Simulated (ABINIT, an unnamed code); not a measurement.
# CsH (Pm-3m): G0W0 with ABINIT, start to end, part 3 of 3

Wanted: ground state, empty states, screening and self-energy for CsH (Pm-3m).

ABINIT 10.8.3.22 (patched build); LDA and many-body steps on it, plane waves. Known limits of the many-body steps: not at the basis limit; no spin-orbit coupling; coarse k mesh.

So far. Step 4 (Empty states on the mesh, 4×4×4 mesh, 36 bands): On this mesh the gap is 2.297 eV. Step 5 (Screening, 4×4×4 mesh, 32 bands, screening to 98 eV): Local fields lower ε∞ by 12 %. On a Γ-centred mesh this coarse the value itself is usually too large, while a short band sum pulls it down.

### 6. Self-energy, 4×4×4 mesh, 32 bands, screening to 98 eV

The self-energy is evaluated for the states that the input lists, and the levels follow from it, in one-shot runs by the linearised quasiparticle equation.

This step: G0W0 on LDA, plane waves, norm-conserving pseudopotentials.

run.abi

```
acell 3*1.0 Angstrom
rprim 
  3.818408540000 0.000000000000 0.000000000000
  0.000000000000 3.818408540000 0.000000000000
  0.000000000000 0.000000000000 3.818408540000
ntypat 2
znucl 55 1
natom 2
typat 1 2
xred 
  0.000000000000 0.000000000000 0.000000000000
  0.500000000000 0.500000000000 0.500000000000
pp_dirpath "pseudos"
pseudos "Cs.upf, H.upf"
ecut 31
ngkpt 4 4 4
nshiftk 1
shiftk 0 0 0
kptopt 1
chksymbreak 0
istwfk *1
occopt 1
irdwfk 1
optdriver 4
nband 32
gwcalctyp 0
ecutsigx 31
symsigma 1
nkptgw 3
kptgw 
  0.5000000000 0.5000000000 0.5000000000
  0.5000000000 0.0000000000 0.0000000000
  0.0000000000 0.0000000000 0.0000000000
bdgw 
  2 8
  3 7
  2 7
ecuteps 3.6
irdscr 1
ppmodel 1
indata_prefix "in"
outdata_prefix "out"
tmpdata_prefix "tmp"
```

Command:

```bash
$ abinit run.abi > log
```

Numbers of over 12 decimals in the logs are rounded to 6 here.

Output:

```text
.Version 10.8.3.22 of ABINIT. v10.8.2 released Aug 2026.

 Symmetries : space group Pm -3 m (#221); Bravais cP (primitive cubic)
[... echo of the input left out ...]
== DATASET  1 ==================================================================
-   mpi_nproc: 1, omp_nthreads: -1 (-1 if OMP is not activated)

--- !DatasetInfo
iteration_state: {dtset: 1, }
dimensions: {natom: 2, nkpt: 10, mband: 32, nsppol: 1, nspinor: 1, nspden: 1, mpw: 3136, }
cutoff_energies: {ecut:  31.0, pawecutdg:  -1.0, }
electrons: {nelect:   1.00000000E+01, charge:   0.00000000E+00, occopt:   1.00000000E+00, tsmear:   1.00000000E-02, }

 SIGMA: Calculation of the GW corrections

 Based on a program developped by R.W. Godby, V. Olevano, G. Onida, and L. Reining.
 Incorporated in ABINIT by V. Olevano, G.-M. Rignanese, and M. Torrent.
.Using double precision arithmetic ; gwpc =  8

[... cell and pseudopotentials left out ...]
--------------------------------------------------------------------------------

 ==== K-mesh for the wavefunctions ====
 Number of points in the irreducible wedge :    10
[... list of points left out ...]
 Together with 48 symmetry operations and time-reversal symmetry
 yields    64 points in the full Brillouin Zone.

 ==== Q-mesh for screening function ====
 Number of points in the irreducible wedge :    10
[... list of points left out ...]
 Together with 48 symmetry operations and time-reversal symmetry
 yields    64 points in the full Brillouin Zone.

 vcoul_init : cutoff-mode = AUXILIARY_FUNCTION
 q-points for optical limit:   1
     1)      0.000010    0.000020    0.000030
 setmesh: FFT mesh size selected  =    40x   40x   40
          total number of points  =        64000

 Number of electrons calculated from density =   10.0000; Expected =   10.0000
 average of density, n =  0.026617
 r_s =    2.0777
 omega_plasma =   15.7374 [eV]

 === KS Band Gaps ===
  >>>> For spin  1
   Minimum direct gap =   2.4881 [eV], located at k-point      :   0.5000  0.5000  0.5000
   Fundamental gap    =   2.2974 [eV], Top of valence bands at :   0.5000  0.5000  0.5000
                                       Bottom of conduction at :   0.5000  0.0000  0.0000
 SIGMA fundamental parameters:
 PLASMON POLE MODEL  1
 number of plane-waves for SigmaX                 3071
 number of plane-waves for SigmaC and W            123
 number of plane-waves for wavefunctions          3071
 number of bands                                    32
 number of independent spin polarizations            1
 number of spinorial components                      1
 number of k-points in IBZ                          10
 number of q-points in IBZ                          10
 number of symmetry operations                      48
 number of k-points in BZ                           64
 number of q-points in BZ                           64
 number of frequencies for dSigma/dE                 9
 frequency step for dSigma/dE [eV]                0.25
 number of omega for Sigma on real axis              0
 max omega for Sigma on real axis  [eV]           0.00
 zcut for avoiding poles [eV]                     0.10

 EPSILON^-1 parameters (SCR file):
 dimension of the eps^-1 matrix on file            123
 dimension of the eps^-1 matrix used               123
 number of plane-waves for wavefunctions          3071
 number of bands                                    32
 number of q-points in IBZ                          10
 number of frequencies                               2
 number of real frequencies                          1
 number of imag frequencies                          1

 matrix elements of self-energy operator (all in [eV])

 Perturbative Calculation

--- !SelfEnergy_ee
iteration_state: {dtset: 1, }
kpoint     : [   0.500,    0.500,    0.500, ]
spin       : 1
KS_gap     :    2.488
QP_gap     :    4.376
Delta_QP_KS:    1.888
data: !SigmaeeData |
     Band     E0 <VxcDFT>   SigX SigC(E0)      Z dSigC/dE  Sig(E)    E-E0       E
        2  -6.265 -12.525 -17.202   3.026   0.774  -0.291 -13.803  -1.278  -7.543
        3  -6.265 -12.525 -17.202   3.026   0.774  -0.291 -13.803  -1.278  -7.543
        4  -6.265 -12.525 -17.202   3.026   0.774  -0.291 -13.803  -1.278  -7.543
        5   2.652  -9.762 -12.821   1.969   0.774  -0.292 -10.606  -0.843   1.809
        6   5.141  -7.818  -3.689  -2.866   0.827  -0.210  -6.774   1.044   6.185
        7   5.141  -7.818  -3.689  -2.866   0.827  -0.210  -6.774   1.044   6.185
        8   5.141  -7.818  -3.689  -2.866   0.827  -0.210  -6.774   1.044   6.185

--- !SelfEnergy_ee
iteration_state: {dtset: 1, }
kpoint     : [   0.500,    0.000,    0.000, ]
spin       : 1
KS_gap     :    2.559
QP_gap     :    4.537
Delta_QP_KS:    1.978
data: !SigmaeeData |
     Band     E0 <VxcDFT>   SigX SigC(E0)      Z dSigC/dE  Sig(E)    E-E0       E
        3  -5.102 -13.267 -17.637   2.828   0.785  -0.274 -14.478  -1.210  -6.312
        4  -5.102 -13.267 -17.637   2.828   0.785  -0.274 -14.478  -1.210  -6.312
        5   2.391 -10.032 -13.255   2.082   0.777  -0.288 -10.918  -0.886   1.504
[...]
--- !SelfEnergy_ee
iteration_state: {dtset: 1, }
kpoint     : [   0.000,    0.000,    0.000, ]
spin       : 1
KS_gap     :    5.220
QP_gap     :    7.453
Delta_QP_KS:    2.233
data: !SigmaeeData |
     Band     E0 <VxcDFT>   SigX SigC(E0)      Z dSigC/dE  Sig(E)    E-E0       E
[...]
3  -5.262 -13.128 -17.540   2.857   0.784  -0.275 -14.347  -1.219  -6.481
        4  -5.262 -13.128 -17.540   2.857   0.784  -0.275 -14.347  -1.219  -6.481
        5   0.539  -8.712 -12.293   2.323   0.766  -0.305  -9.676  -0.963  -0.425
        6   5.759  -8.498  -3.789  -3.163   0.822  -0.217  -7.228   1.270   7.029
        7   5.759  -8.498  -3.789  -3.163   0.822  -0.217  -7.228   1.270   7.029

== END DATASET(S) ==============================================================
================================================================================

 -outvars: echo values of variables after computation  --------
           etotal      0.0000000000E+00
            nband          32
             nkpt          10
          spgroup         221
 [... the other variables as echoed above ...]

 Calculation completed.
```

This step gave:

```yaml
g0w0_gap_on_the_points_computed: 4.232 eV
starting_gap_on_the_mesh: 2.297 eV
k_of_the_valence_top: 0.5, 0.5, 0.5
k_of_the_conduction_bottom: 0.5, 0, 0
z_at_the_valence_top: 0.774
z_at_the_conduction_bottom: 0.828
least_direct_g0w0_gap_on_the_computed_points: 4.376 eV
```

The gap on the mesh goes from 2.30 eV to 4.23 eV, a correction of +1.93 eV.

Limits: finite bands, cutoff and mesh; no spin-orbit coupling; coarse k mesh. v1 is the top filled band, c1 the lowest empty one. Levels before and after the correction, in eV, zero at the valence-band top of each column:

```csv
,conduction bottom,valence top
Kohn-Sham,2.30,0.00
G0W0,4.23,0.00
```

```csv
,level,energy (eV)
Kohn-Sham,(0.5 0.5 0.5) v4-v2,-8.917
Kohn-Sham,(0.5 0.5 0.5) v1,0.000
Kohn-Sham,(0.5 0.5 0.5) c1-c3,2.488
Kohn-Sham,(0.5 0 0) v3-v2,-7.754
Kohn-Sham,(0.5 0 0) v1,-0.262
Kohn-Sham,(0.5 0 0) c1,2.297
Kohn-Sham,(0.5 0 0) c2,3.906
G0W0,(0.5 0.5 0.5) v4-v2,-9.352
G0W0,(0.5 0.5 0.5) v1,0.000
G0W0,(0.5 0.5 0.5) c1-c3,4.376
G0W0,(0.5 0 0) v3-v2,-8.121
G0W0,(0.5 0 0) v1,-0.305
G0W0,(0.5 0 0) c1,4.232
G0W0,(0.5 0 0) c2,6.132
```

### 8. Outcome

```yaml
lda_gap: 2.30 eV, indirect
g0w0_gap_on_the_mesh: 4.23 eV
gw_settings: 4×4×4 mesh, 32 bands, screening to 98 eV, Godby-Needs plasmon pole
known_limits: not at the basis limit; no spin-orbit coupling; coarse k mesh
```

In words: G0W0 moves the gap on the mesh from 2.30 eV to 4.23 eV (+1.93 eV), with Z of 0.77 and 0.83 at the edges. Local fields lower the RPA ε∞ on this mesh from 4.35 to 3.83; a Γ-centred mesh this coarse tends to raise both, most where the direct gap is narrow, while a short band sum lowers them. Only 3 of the mesh's irreducible points were corrected, so a valley elsewhere could overtake. The dearest step here is «bands along the symmetry lines». Bands and cutoff are finite, so the gap is not at the basis limit. The miss can reach some tenths of an eV and take either sign; the mesh is an error of its own. In the G0W0 run levels were corrected at 3 k points alone, so a gap called «on the mesh» is the least over those, and an edge elsewhere would be missed. The 4×4×4 mesh is coarse for this cell, which bears on the long-range parts of exchange and screening. The many-body steps are scalar-relativistic: spin-orbit coupling is not in them.

[Paths, hosts, dates, memory and timing lines, banners, echoed tables and standing remarks are left out of the program output.]

[Logs are printed without paths, hosts, clocks, repeated set-up lines and the standing remarks that a program may print on its own settings, such as how far it seeks lower states.]

[Runs of the session that timed out or met a known fault of the program may be left out.]

[Hosts, paths, dates, database ids (printed as entryN), source tags and the programs' standing remarks are cut or masked in the printed files.]

[G0W0 gaps are taken among the corrected bands and points alone; a level outside them can change the order at an edge.]

[Where the unnamed code stands beside ABINIT at settings called matched, ABINIT's density can come from a denser mesh and the files from another edition; pairs whose starting gaps differed by over 0.03 eV were left out, so agreement reads better than it is.]
